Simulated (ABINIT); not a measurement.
Two runs on GaAs (F-43m).

Symmetry: F-43m, No. 216, cubic system. The conventional cell has a = 5.654 Å, b = 5.654 Å, c = 5.654 Å, α = 90.00°, β = 90.00°, γ = 90.00°. Ga has 4 As at 2.45 Å nearest. As has 4 Ga at 2.45 Å nearest. Farther neighbours are not listed.

```xyz
2
Lattice="0.0000 2.8269 2.8269 2.8269 0.0000 2.8269 2.8269 2.8269 0.0000" Properties=species:S:1:pos:R:3 pbc="T T T"
Ga    0.0000    0.0000    0.0000
As    1.4134    1.4134    1.4134
```

The cell and positions come from the Crystallography Open Database and are kept as given unless a step says otherwise.

The first (ABINIT, G0W0 on PBE, norm-conserving files, 4×4×4 mesh, 69 bands, screening to 130.6 eV, Godby-Needs plasmon pole) moved the gap on the mesh from 0.51 eV to 1.16 eV.

Q: What gap does the second give (ABINIT, evGW on PBE, norm-conserving files, 4×4×4 mesh, 69 bands, screening to 130.6 eV, Godby-Needs plasmon pole, carried to self-consistency)?

1.31 eV, that is +0.15 eV from the first. Updating W too weakens the screening and widens the gap further.

The 4×4×4 mesh is coarse for this cell, which bears on the long-range parts of exchange and screening.

The norm-conserving file of at least one element keeps a d shell over frozen s and p shells of the same row. Exchange with those shells is missing from the self-energy, an error of 0.3 to 0.9 eV in cases checked, whose sign depends on which edge lies on those atoms.

Measured cost of this study's runs, whether or not they are used above (ABINIT, PBE, GaAs, 2 atoms, cutoff 38 Ha), all on 4 MPI ranks of Intel Xeon at 2.80GHz (Skylake/Cascade Lake), shared host:

| run | k-mesh | bands | screening cutoff | frequencies | runs | wall time |
| --- | --- | --- | --- | --- | --- | --- |
| SCF | 6×6×6 | – | – | – | 1 | 45 s |
| states at fixed density | 4×4×4 | 75 | – | – | 1 | 53 s |
| screening | 4×4×4 | 69 | 4.8 Ha | plasmon pole | 1 | 57 s |
| G0W0 self-energy | 4×4×4 | 69 | 4.8 Ha | plasmon pole | 1 | 12 s |
| screening, one cycle | 4×4×4 | 69 | 4.8 Ha | plasmon pole | 4 | 8 to 32 s each |
| evGW self-energy, one cycle | 4×4×4 | 69 | 4.8 Ha | plasmon pole | 2 | 59 to 63 s each |

Each time is that of one step. Some steps read the files of earlier runs, which need not all be listed here.

[Paths, hosts, dates, memory and timing lines, banners, echoed tables and standing remarks are left out of the program output.]

[Logs are printed without paths, hosts, clocks, repeated set-up lines and the standing remarks that a program may print on its own settings, such as how far it seeks lower states.]

[Runs of the session that timed out or met a known fault of the program may be left out.]

[Hosts, paths, dates, database ids (printed as entryN), source tags and the programs' standing remarks are cut or masked in the printed files.]

[G0W0 gaps are taken among the corrected bands and points alone; a level outside them can change the order at an edge.]

[Where the unnamed code stands beside ABINIT at settings called matched, ABINIT's density can come from a denser mesh and the files from another edition; pairs whose starting gaps differed by over 0.03 eV were left out, so agreement reads better than it is.]
